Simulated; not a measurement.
# Collinear magnetic orders of MnSb

A self-consistent run ends on one state, which hangs on the start. Several orders of MnSb are therefore started and their energies compared.

Program: an electronic-structure code. Level of theory: PBE; plane-wave spin-polarised DFT, collinear, PAW, self-consistent single point; PAW set soft_1. Results are calculated unless marked as measured.

### 1. Starting point

The structure is hexagonal, space group P6_3/mmc (No. 194). The conventional cell has a = 4.140 Å, b = 4.140 Å, c = 5.790 Å, α = 90.00°, β = 90.00°, γ = 120.00°. Nearest to Mn lie 6 Sb at 2.79 Å and 2 Mn at 2.90 Å. Sb has 6 Mn at 2.79 Å nearest. Farther neighbours are not listed.

### 2. Run 1 (ferro ++)

The first start has every moment pointing the same way.

input.yaml

```yaml
crystal:
  lattice:
    - [4.14, 0.0, 0.0]
    - [-2.07, 3.5853451717, 0.0]
    - [0.0, 0.0, 5.79]
  atoms:
    - { symbol: Mn, position: [0.0, 0.0, 0.0], spin: 3.5 }
    - { symbol: Mn, position: [0.0, 0.0, 0.5], spin: 3.5 }
    - { symbol: Sb, position: [0.3333333333, 0.6666666667, 0.25] }
    - { symbol: Sb, position: [0.6666666667, 0.3333333333, 0.75] }
magnetization:
  spin_polarized: true
kpoints:
  mp_grid: { grid: [8, 8, 8] }
hamiltonian:
  xc: pbe
  pseudopotentials: { kind: paw, paw: { folder: soft_1 } }
scf:
  occupations: { method: fermi_dirac, width: 0.05 }
  lower_state_search: "off"
checkpoint:
  write: ground.run
  compress: false
  write_wavefunctions: false
  write_every: 100000
output:
  write_density: true
  write_potential: true
  elf: true
  volumetric_format: npy
```

The run is started by

```
> dft run input.yaml --threads 4 --pin off --max-ram 8192MiB --backend cpu --events-out ev --progress --plain --runs-dir out
```

Numbers of over 12 decimals in the logs are rounded to 6 here.

What it wrote:

```text
Engine: dft, x86_64-unknown-linux-gnu
Pseudopotentials: kind: paw
Pseudopotential: Mn, paw, valence charge 15, recommended cutoff 420 eV (normal), soft_1/Mn.paw
Pseudopotential: Sb, paw, valence charge 15, recommended cutoff 420 eV (normal), soft_1/Sb.paw
Functional definition: PBE
  parameter kappa = 0.804
  parameter beta = 0.066725
  exchange = pbe_x(kappa = kappa, mu = beta*pi^2/3)
  correlation = pbe_c(beta = beta)
Crystal: 4 atoms, lattice volume = 85.943 Å³
Basis set: ecut = 420 eV, 1651 PW (Γ)
Bands: 41, of which v1, the nominal top of the filled ones, is band 30 counted from 1 (29 counted from 0)
Symmetry: 24 space group operations
Space group: P63/mmc (ITA 194), of the structure as read, at distance tolerance 4.4e-5 Å
Magnetic group: BNS 194.263 (UNI 1493), of the structure as read, at distance tolerance 4.4e-5 Å
k-points: 50 of 512
Non-local potential: Mn, projectors of the file, l = 0: 3, l = 1: 2, l = 2: 3, l = 3: 1
Non-local potential: Sb, projectors of the file, l = 0: 2, l = 1: 2, l = 2: 2, l = 3: 1
PAW form: soft (Blöchl's): semilocal exchange-correlation on the pseudo side does not see the compensation charge
PAW one-centre angular grid: Mn, 590 points (default); XC on 64 Gauss nodes
PAW one-centre angular grid: Sb, 590 points (default); XC on 64 Gauss nodes
Initial density: superposition of atomic densities (chi_scale 0.1, normalization cell)
Starting moments: Σ|m| = 7 μB on 2 of 4 sites
Initial wavefunctions: pseudopotential atomic-orbital guess
Functional: x = pbe(κ = 0.804, μ = 0.219515), c = pbe(β = 0.066725)
SCF iter   1: F=—  HF=-20767.528071 eV  |F-HF|=—  |Δ(HF+E_count)|=         —  Δρ=4.55e-2 (↑3.84e-2 ↓4.55e-2)  dr2=7.29e0  dr2_m=7.82e-2  M=6.036 μB ∫|m|=6.769 μB  β_m=0.30  ethr=3.10e-3  ⟨swp⟩=6.7  Hψ=16447  notcnv=0  defer=6
preconditioner: auto → Kerker (q_TF=auto, 2.570 Å⁻¹)  [metal: Δε(μ)=0.009 eV  Ē_g=7.343 eV  σ=0.050 eV  W_gap=0.05  n_scr=22 (ndim 8)  ℏωp=19.6 eV  f_vac=0.000  D(μ)=3.08/eV (n_scr^D=22)]
spin=Collinear: Kerker preconditioning applied to the charge; magnetization (m = ρ↑ − ρ↓) channel mixes plain (no charge-response kernel on spin).
SCF iter   2: F=—  HF=-20766.910739 eV  |F-HF|=—  |Δ(HF+E_count)|=   6.17e-1  Δρ=1.28e-2 (↑1.05e-2 ↓1.28e-2)  dr2=4.96e-1  dr2_m=3.46e-2  M=6.455 μB ∫|m|=7.173 μB  β_m=0.30  ethr=3.10e-3  ⟨swp⟩=2.4  Hψ=6678  notcnv=0  defer=282
Mixer restart at iter 2: flushing history
spin-set hold released at iteration 2 (the charge has settled, or the pull on large starting moments outlasts its swing): the magnetisation degrees of freedom join the quasi-Newton model from the next iteration; the mixer history was flushed
SCF iter   3: F=—  HF=-20766.860629 eV  |F-HF|=—  |Δ(HF+E_count)|=   5.01e-2  Δρ=9.75e-3 (↑9.40e-3 ↓9.75e-3)  dr2=4.11e-1  dr2_m=2.39e-2  M=6.466 μB ∫|m|=7.221 μB  β_m=0.62  ethr=8.27e-4  ⟨swp⟩=2.0  Hψ=5068  notcnv=0  defer=273
SCF iter   4: F=—  HF=-20766.844710 eV  |F-HF|=—  |Δ(HF+E_count)|=   1.59e-2  Δρ=1.22e-2 (↑7.13e-3 ↓1.22e-2)  dr2=2.34e-1  dr2_m=9.44e-3  M=6.636 μB ∫|m|=7.434 μB  β_m=0.54  ethr=6.86e-4  ⟨swp⟩=2.3  Hψ=5639  notcnv=0  defer=273
SCF iter   5: F=—  HF=-20766.814445 eV  |F-HF|=—  |Δ(HF+E_count)|=   3.03e-2  Δρ=5.00e-3 (↑2.26e-3 ↓5.00e-3)  dr2=2.15e-2  dr2_m=7.71e-3  M=6.650 μB ∫|m|=7.496 μB  β_m=0.77  ethr=3.89e-4  ⟨swp⟩=2.1  Hψ=6323  notcnv=0  defer=276
SCF iter   6: F=—  HF=-20766.816513 eV  |F-HF|=—  |Δ(HF+E_count)|=   2.07e-3  Δρ=1.50e-3 (↑1.50e-3 ↓1.40e-3)  dr2=6.91e-3  dr2_m=1.85e-5  M=6.688 μB ∫|m|=7.563 μB  β_m=0.86  ethr=3.59e-5  ⟨swp⟩=2.0  Hψ=5908  notcnv=0  defer=285
SCF iter   7: F=—  HF=-20766.816601 eV  |F-HF|=—  |Δ(HF+E_count)|=   8.85e-5  Δρ=6.63e-4 (↑5.98e-4 ↓6.63e-4)  dr2=1.49e-3  dr2_m=4.26e-6  M=6.691 μB ∫|m|=7.566 μB  β_m=0.93  ethr=1.15e-5  ⟨swp⟩=1.8  Hψ=4413  notcnv=0  defer=285
SCF iter   8: F=—  HF=-20766.816562 eV  |F-HF|=—  |Δ(HF+E_count)|=   3.96e-5  Δρ=2.04e-4 (↑2.04e-4 ↓2.04e-4)  dr2=1.48e-4  dr2_m=7.82e-7  M=6.696 μB ∫|m|=7.570 μB  β_m=0.96  ethr=2.48e-6  ⟨swp⟩=1.9  Hψ=4466  notcnv=0  defer=285
SCF iter   9: F=—  HF=-20766.816571 eV  |F-HF|=—  |Δ(HF+E_count)|=   9.21e-6  Δρ=4.85e-5 (↑4.85e-5 ↓2.92e-5)  dr2=4.89e-6  dr2_m=4.00e-7  M=6.694 μB ∫|m|=7.568 μB  β_m=0.98  ethr=2.46e-7  ⟨swp⟩=2.2  Hψ=4808  notcnv=0  defer=285
SCF iter  10: F=—  HF=-20766.816573 eV  |F-HF|=—  |Δ(HF+E_count)|=   2.61e-6  Δρ=1.69e-5 (↑6.69e-6 ↓1.69e-5)  dr2=5.04e-7  dr2_m=6.04e-8  M=6.694 μB ∫|m|=7.568 μB  β_m=0.99  ethr=8.15e-9  ⟨swp⟩=2.0  Hψ=5042  notcnv=0  defer=285
SCF iter  11: F=-20766.816574 eV  HF=-20766.816574 eV  |F-HF|=2.58e-10  |Δ(HF+E_count)|=   8.95e-8  Δρ=1.88e-6 (↑1.88e-6 ↓1.77e-6)  dr2=9.24e-9  dr2_m=6.80e-10  M=6.694 μB ∫|m|=7.568 μB  ethr=1.67e-10  ⟨swp⟩=9.3  Hψ=14528  notcnv=0
SCF 1 converged in 11 iterations: F = -20766.816574 eV  dr2 = 9.24e-9
  greatest PAW one-centre occupation: 1.000 electrons in one spin orbital (limit 2), on the Mn atom at site 1 (counted from 0), in its partial waves of l = 0
SCF converged after 11 iterations
Magnetization: 6.6941 μB (33.3470 up, 26.6530 down)
Absolute magnetization: 7.5748 μB (∫|ρ↑−ρ↓|, with the PAW one-centre terms)
Spin contamination: 0.3283 ħ² per cell (⟨S²⟩ above its minimum at these occupations)
Per-site moments (μB) at R_I (Å): [(3.427947, 1.152674), (3.427947, 1.152674), (-0.125063, 1.152674), (-0.125063, 1.152674)]
Free energy (F): -20766.816574 eV
Harris-Foulkes:  -20766.816574 eV  (|F-HF|=2.58e-10)
Internal energy: -20766.798856 eV  (E = F + TS)
E sigma→0 (E₀):  -20766.807715 eV
Entropy (-TS):   -0.017717 eV (-4.429 meV/atom)
Fermi energy:    12.237062 eV
--- Per-component energies (eV) ---
  E_band       = -827.536886
  E_kinetic    = 957.464067
  E_local      = -7830.755616  (includes V_loc(G=0)·N_el)
  E_nonlocal   = 1709.528330
  E_hartree    = 3111.599352
  E_xc         = -411.972584
  E_vxc        = -455.552210  (∫ρ·V_xc dr)
  E_paw        = -11752.986961  (= ΣΔE_a)
  E_vpaw       = -1431.424655  (= ΣTr[D̂ρ^β])
  E_aug_tail   = 0.000486  (compensation charges beyond the density's cutoff)
  E_ewald      = -6549.675930
  E_smearing   = -0.017717  (= −TS)
  E_closure    = 0.000000  (closes the sum)
  Σ components = -20766.816574   (vs F -20766.816574, Δ=0.00e0)
--- Band table (eV; the first three rows and the last of 100) ---
  k-point 0 ↑: bands = [... 26 lower, 9.6149, 9.6149, 10.3535, 10.3535, 11.7064, 12.7272, 12.7272, 14.5174, ... 7 higher]
  k-point 1 ↑: bands = [... 26 lower, 9.5660, 9.5660, 10.2677, 10.2677, 11.6317, 12.8603, 12.8603, 14.3363, ... 7 higher]
  k-point 2 ↑: bands = [... 26 lower, 9.4210, 9.4210, 10.0748, 10.0748, 11.4634, 13.1903, 13.1903, 13.3738, ... 7 higher]
  k-point 49 ↓: bands = [... 26 lower, 12.6750, 12.6750, 12.9798, 12.9798, 13.2574, 13.2574, 13.6940, 13.6940, ... 7 higher]
```

It took 2.4 s on 4 threads of AMD EPYC 9R45, shared host; peak memory 0.59 GiB.

Reading the cycles: dr2 is the Hartree energy of the density residual (eV), the measure of convergence; HF is the Harris–Foulkes estimate of the energy, which meets the free energy F at convergence.

Site moment by atom:

```
atom  site moment (μB)
 Mn1              3.43
 Mn2              3.43
 Sb3             -0.13
 Sb4             -0.13
```

The run ends ferromagnetic, with moments up to 3.43 μB.

Spin density in the ac plane at fractional y = 0.000, with atoms of Mn within 0.2 Å of it.

Values in e/Å³, 19 rows by 14 columns, each cell a mean:
```
4.2 2.4 0.6 0.2 0.0 0.0 0.0 0.0 0.0 0.0 0.1 0.2 1.1 3.0
1.3 0.8 0.3 0.1 0.0 0.0 0.0 0.0 0.0 0.0 0.0 0.1 0.4 1.0
0.2 0.1 0.1 0.0 0.0 0.0 0.0 0.0 0.0 0.0 0.0 0.0 0.1 0.2
0.0 0.0 0.0 0.0 0.0 0.0 0.0 0.0 0.0 0.0 0.0 0.0 0.0 0.0
0.0 0.0 0.0 0.0 0.0 0.0 0.0 0.0 0.0 0.0 0.0 0.0 0.0 0.0
0.0 0.0 0.0 0.0 0.0 0.0 0.0 0.0 0.0 0.0 0.0 0.0 0.0 0.0
0.3 0.2 0.1 0.0 0.0 0.0 0.0 0.0 0.0 0.0 0.0 0.1 0.1 0.2
1.5 0.9 0.3 0.1 0.0 0.0 0.0 0.0 0.0 0.0 0.1 0.1 0.5 1.1
5.0 2.8 0.6 0.2 0.0 0.0 0.0 0.0 0.0 0.0 0.1 0.3 1.2 3.5
5.9 3.3 0.7 0.2 0.1 0.0 0.0 0.0 0.0 0.0 0.1 0.3 1.4 4.1
2.5 1.5 0.4 0.1 0.0 0.0 0.0 0.0 0.0 0.0 0.1 0.2 0.7 1.8
0.5 0.4 0.1 0.1 0.0 0.0 0.0 0.0 0.0 0.0 0.0 0.1 0.2 0.4
0.1 0.1 0.0 0.0 0.0 0.0 0.0 0.0 0.0 0.0 0.0 0.0 0.0 0.1
0.0 0.0 0.0 0.0 0.0 0.0 0.0 0.0 0.0 0.0 0.0 0.0 0.0 0.0
0.0 0.0 0.0 0.0 0.0 0.0 0.0 0.0 0.0 0.0 0.0 0.0 0.0 0.0
0.1 0.1 0.0 0.0 0.0 0.0 0.0 0.0 0.0 0.0 0.0 0.0 0.1 0.1
0.6 0.4 0.2 0.1 0.0 0.0 0.0 0.0 0.0 0.0 0.0 0.1 0.2 0.5
3.2 1.9 0.5 0.2 0.0 0.0 0.0 0.0 0.0 0.0 0.1 0.2 0.9 2.3
6.3 3.4 0.7 0.2 0.1 0.0 0.0 0.0 0.0 0.0 0.1 0.3 1.5 4.3
```
Columns run along a (4.1 Å), rows up along c (5.8 Å). Atoms in or near the plane, at fractional coordinates: Mn at (0.00, 0.00), Mn at (0.00, 0.50).

Valence density in the ac plane at fractional y = 0.000, with atoms of Mn within 0.2 Å of it. It is the smooth field of the valence electrons, not physical close to the nuclei.

Ten steps, logarithmic in the rise over the least value, from '_' (0 e/Å³) to '@' (26 e/Å³), each cell a mean:
```
@@##==..______________::**%%
**++::..______________..==**
::::..__________________..::
____________________________
____________________________
..__________________________
--::..__________________..--
##**--..______________..==**
@@%%==..______________::**%%
@@%%++::______________::**@@
%%##--..______________..++##
==--..________________..::==
....______________________..
____________________________
____________________________
::..____________________....
++==::________________..::==
%%##==..______________::++##
@@%%++::______________::**@@
```
Columns run along a (4.1 Å), rows up along c (5.8 Å). Atoms in or near the plane, at fractional coordinates: Mn at (0.00, 0.00), Mn at (0.00, 0.50).

ELF in the ac plane at fractional y = 0.000, with atoms of Mn within 0.2 Å of it. It is the smooth field of the valence electrons, not physical close to the nuclei.

Values, 19 rows by 14 columns, each cell a mean:
```
0.71 0.60 0.36 0.19 0.21 0.29 0.32 0.32 0.31 0.27 0.17 0.22 0.46 0.64
0.51 0.42 0.23 0.17 0.29 0.38 0.41 0.41 0.40 0.37 0.23 0.17 0.30 0.45
0.24 0.20 0.18 0.26 0.43 0.48 0.47 0.46 0.48 0.47 0.37 0.23 0.17 0.22
0.22 0.22 0.29 0.39 0.50 0.50 0.46 0.45 0.47 0.51 0.47 0.36 0.25 0.22
0.30 0.31 0.37 0.45 0.52 0.50 0.45 0.44 0.46 0.51 0.50 0.43 0.34 0.31
0.21 0.21 0.27 0.38 0.49 0.50 0.46 0.45 0.48 0.50 0.46 0.35 0.24 0.21
0.29 0.23 0.17 0.23 0.40 0.46 0.46 0.46 0.47 0.46 0.34 0.20 0.18 0.25
0.53 0.44 0.25 0.17 0.28 0.37 0.40 0.40 0.39 0.35 0.22 0.18 0.32 0.48
0.74 0.63 0.38 0.19 0.20 0.27 0.30 0.30 0.30 0.26 0.17 0.23 0.49 0.67
0.77 0.66 0.40 0.20 0.19 0.26 0.28 0.28 0.28 0.25 0.16 0.24 0.51 0.70
0.62 0.52 0.30 0.17 0.24 0.33 0.36 0.36 0.36 0.31 0.19 0.19 0.39 0.56
0.37 0.29 0.18 0.20 0.36 0.44 0.45 0.44 0.45 0.43 0.29 0.18 0.22 0.32
0.20 0.19 0.22 0.33 0.47 0.49 0.47 0.45 0.48 0.50 0.42 0.29 0.19 0.19
0.28 0.29 0.35 0.44 0.52 0.50 0.45 0.44 0.47 0.51 0.50 0.42 0.32 0.28
0.26 0.28 0.34 0.43 0.51 0.50 0.45 0.44 0.47 0.51 0.49 0.41 0.31 0.27
0.21 0.19 0.20 0.30 0.45 0.49 0.47 0.46 0.48 0.49 0.40 0.27 0.18 0.20
0.40 0.32 0.19 0.19 0.34 0.43 0.44 0.44 0.44 0.41 0.28 0.17 0.23 0.35
0.66 0.56 0.32 0.18 0.22 0.31 0.34 0.34 0.34 0.30 0.18 0.20 0.42 0.60
0.78 0.67 0.41 0.20 0.18 0.26 0.28 0.28 0.28 0.24 0.16 0.25 0.52 0.71
```
Columns run along a (4.1 Å), rows up along c (5.8 Å). Atoms in or near the plane, at fractional coordinates: Mn at (0.00, 0.00), Mn at (0.00, 0.50).

### 3. Order 2, typed as antiferro +−

Now an order with opposed moments, at the same cutoff and smearing.

input.yaml, the sections that differ from step 2:

```yaml
crystal:
  lattice:
    - [4.14, 0.0, 0.0]
    - [-2.07, 3.5853451717, 0.0]
    - [0.0, 0.0, 5.79]
  atoms:
    - { symbol: Mn, position: [0.0, 0.0, 0.0], spin: 3.5 }
    - { symbol: Mn, position: [0.0, 0.0, 0.5], spin: -3.5 }
    - { symbol: Sb, position: [0.3333333333, 0.6666666667, 0.25] }
    - { symbol: Sb, position: [0.6666666667, 0.3333333333, 0.75] }
# magnetization, kpoints, hamiltonian, scf, checkpoint: as in step 2
# output: removed
```

What it wrote:

```text
[...]
Crystal: 4 atoms, lattice volume = 85.943 Å³
Basis set: ecut = 420 eV, 1651 PW (Γ)
Bands: 41, of which v1, the nominal top of the filled ones, is band 30 counted from 1 (29 counted from 0)
Symmetry: 12 space group operations
[...]
k-points: 65 of 512
[...]
Starting moments: Σ|m| = 7 μB on 2 of 4 sites
Starting magnetic order: altermagnet, g-wave, bulk spin-momentum locking; spin-degenerate planes through Γ normal to [0 0 1], [1 -1 0], [1 2 0], [2 1 0] of the run's lattice
[...]
SCF iter   1: F=—  HF=-20767.292749 eV  |F-HF|=—  |Δ(HF+E_count)|=         —  Δρ=4.25e-2 (↑4.25e-2 ↓4.25e-2)  dr2=7.36e0  dr2_m=7.34e-2  M=0.000 μB ∫|m|=6.618 μB  β_m=0.30  ethr=3.10e-3  ⟨swp⟩=6.2  Hψ=21569  notcnv=0  defer=7
[...]
SCF iter  15: F=-20766.597104 eV  HF=-20766.597104 eV  |F-HF|=3.08e-9  |Δ(HF+E_count)|=   2.99e-7  Δρ=1.23e-6 (↑4.86e-7 ↓1.23e-6)  dr2=3.61e-9  dr2_m=1.31e-10  M=-0.000 μB ∫|m|=7.273 μB  ethr=4.08e-11  ⟨swp⟩=1.0  Hψ=14880  notcnv=0
SCF 1 converged in 15 iterations: F = -20766.597104 eV  dr2 = 3.61e-9
[...]
SCF converged after 15 iterations
an eigenvalue changed by more than its tolerance at an iteration that met the thresholds in force, so the SCF went on 2 times, its first undamped step at iteration 13: the last check found none over its tolerance
Magnetization: -0.0000 μB (30.0000 up, 30.0000 down)
Absolute magnetization: 7.2790 μB (∫|ρ↑−ρ↓|, with the PAW one-centre terms)
[...]
Per-site moments (μB) at R_I (Å): [(3.361811, 1.152674), (-3.361824, 1.152674), (-5.845662213670098e-7, 1.152674), (-5.845662213320242e-7, 1.152674)]
Free energy (F): -20766.597104 eV
[...]
Internal energy: -20766.564159 eV  (E = F + TS)
E sigma→0 (E₀):  -20766.580631 eV
Entropy (-TS):   -0.032946 eV (-8.236 meV/atom)
Fermi energy:    12.172422 eV
[...]
```

The job ended after 2.6 s (4 threads; peak memory 0.66 GiB).

Site moment by atom:

```
atom  site moment (μB)
 Mn1              3.36
 Mn2             -3.36
 Sb3              0.00
 Sb4              0.00
```

The run ends antiferromagnetic, with moments up to 3.36 μB, 54.9 meV an atom above the first run in free energy.

### 4. Run 3 (antiferro q=(0,1/2,0) +−+−)

Wavevectors q are in fractions of the reciprocal vectors of the first cell as typed.

This order needs a doubled cell of 8 atoms.

input.yaml, the sections that differ from step 3:

```yaml
crystal:
  lattice:
    - [4.14, 0.0, 0.0]
    - [-4.14, 7.1706903434, 0.0]
    - [0.0, 0.0, 5.79]
  atoms:
    - { symbol: Mn, position: [0.0, 0.0, 0.0], spin: 3.5 }
    - { symbol: Mn, position: [0.0, 0.5, 0.0], spin: -3.5 }
    - { symbol: Mn, position: [0.0, 0.0, 0.5], spin: 3.5 }
    - { symbol: Mn, position: [0.0, 0.5, 0.5], spin: -3.5 }
    - { symbol: Sb, position: [0.3333333333, 0.3333333334, 0.25] }
    - { symbol: Sb, position: [0.3333333333, 0.8333333333, 0.25] }
    - { symbol: Sb, position: [0.6666666667, 0.1666666666, 0.75] }
    - { symbol: Sb, position: [0.6666666667, 0.6666666666, 0.75] }
kpoints:
  mp_grid: { grid: [8, 4, 8] }
# magnetization, hamiltonian, scf, checkpoint: as in step 3
```

What it wrote:

```text
[...]
Crystal: 8 atoms, lattice volume = 171.886 Å³
Basis set: ecut = 420 eV, 3337 PW (Γ)
Bands: 81, of which v1, the nominal top of the filled ones, is band 60 counted from 1 (59 counted from 0)
Symmetry: 8 space group operations
[...]
k-points: 65 of 256
[...]
Starting moments: Σ|m| = 14 μB on 4 of 8 sites
[...]
Per-site moments (μB) at R_I (Å): [(3.242690, 1.152674), (-3.242681, 1.152674), (3.242690, 1.152674), (-3.242681, 1.152674), (0.032492, 1.152674), (-0.032494, 1.152674), (-0.032494, 1.152674), (0.032492, 1.152674)]
Free energy (F): -41533.282274 eV
[...]
Internal energy: -41533.238744 eV  (E = F + TS)
E sigma→0 (E₀):  -41533.260509 eV
Entropy (-TS):   -0.043530 eV (-5.441 meV/atom)
Fermi energy:    12.090804 eV
[...]
[key lines of the parts left out:]
SCF converged after 13 iterations
Magnetization: 0.0000 μB (60.0000 up, 60.0000 down)
```

Wall time 9.8 s (4 threads); peak memory 1.5 GiB.

Site moment by atom:

```
atom  site moment (μB)
 Mn1              3.24
 Mn2             -3.24
 Mn3              3.24
 Mn4             -3.24
 Sb5              0.03
 Sb6             -0.03
 Sb7             -0.03
 Sb8              0.03
```

The run ends antiferromagnetic, with moments up to 3.24 μB, 43.9 meV an atom above the first run in free energy.

### 5. Start 4: antiferro q=(0,0,1/2) +−+−

A self-consistent run from these starting moments shows which magnetic state they lead to.

The cell is doubled to 8 atoms to hold this order.

This run holds the same structure in another cell (b 8.280 → 4.140 Å, c 5.790 → 11.580 Å).

input.yaml, the sections that differ from step 4:

```yaml
crystal:
  lattice:
    - [4.14, 0.0, 0.0]
    - [-2.07, 3.5853451717, 0.0]
    - [0.0, 0.0, 11.58]
  atoms:
    - { symbol: Mn, position: [0.0, 0.0, 0.0], spin: 3.5 }
    - { symbol: Mn, position: [0.0, 0.0, 0.5], spin: -3.5 }
    - { symbol: Mn, position: [0.0, 0.0, 0.25], spin: 3.5 }
    - { symbol: Mn, position: [0.0, 0.0, 0.75], spin: -3.5 }
    - { symbol: Sb, position: [0.3333333333, 0.6666666667, 0.125] }
    - { symbol: Sb, position: [0.3333333333, 0.6666666667, 0.625] }
    - { symbol: Sb, position: [0.6666666667, 0.3333333333, 0.375] }
    - { symbol: Sb, position: [0.6666666667, 0.3333333333, 0.875] }
kpoints:
  mp_grid: { grid: [8, 8, 4] }
# magnetization, hamiltonian, scf, checkpoint: as in step 4
```

What it wrote:

```text
[...]
Crystal: 8 atoms, lattice volume = 171.886 Å³
Basis set: ecut = 420 eV, 3339 PW (Γ)
Bands: 81, of which v1, the nominal top of the filled ones, is band 60 counted from 1 (59 counted from 0)
Symmetry: 12 space group operations
[...]
k-points: 30 of 256 (time reversal used)
[...]
Starting moments: Σ|m| = 14 μB on 4 of 8 sites
[...]
Per-site moments (μB) at R_I (Å): [(3.370491, 1.152674), (-3.370491, 1.152674), (3.370491, 1.152674), (-3.370491, 1.152674), (-0.120949, 1.152674), (0.120949, 1.152674), (-9.189765244274018e-16, 1.152674), (1.0346187166378098e-15, 1.152674)]
Free energy (F): -41533.445221 eV
[...]
Internal energy: -41533.394364 eV  (E = F + TS)
E sigma→0 (E₀):  -41533.419792 eV
Entropy (-TS):   -0.050857 eV (-6.357 meV/atom)
Fermi energy:    12.255330 eV
[...]
[key lines of the parts left out:]
SCF converged after 11 iterations
Magnetization: 0.0000 μB (60.0000 up, 60.0000 down)
```

Run time: 3.5 s. Hardware: 4 threads; peak memory 0.9 GiB.

The run ends antiferromagnetic, with moments up to 3.37 μB, 23.5 meV an atom above the first run in free energy.

[end of part 1 of 2]

[Logs and program files are shortened in this print: banners, set-up blocks, solver, clock and traceback lines can be left out without a mark of their own.]

[Logs are printed without paths, hosts, clocks, repeated set-up lines and the standing remarks that a program may print on its own settings, such as how far it seeks lower states.]

[Hosts, paths, dates, database ids (printed as entryN), source tags and the programs' standing remarks are cut or masked in the printed files.]

[Where a cell is said to come from a database of computed structures, the database is the Materials Project.]
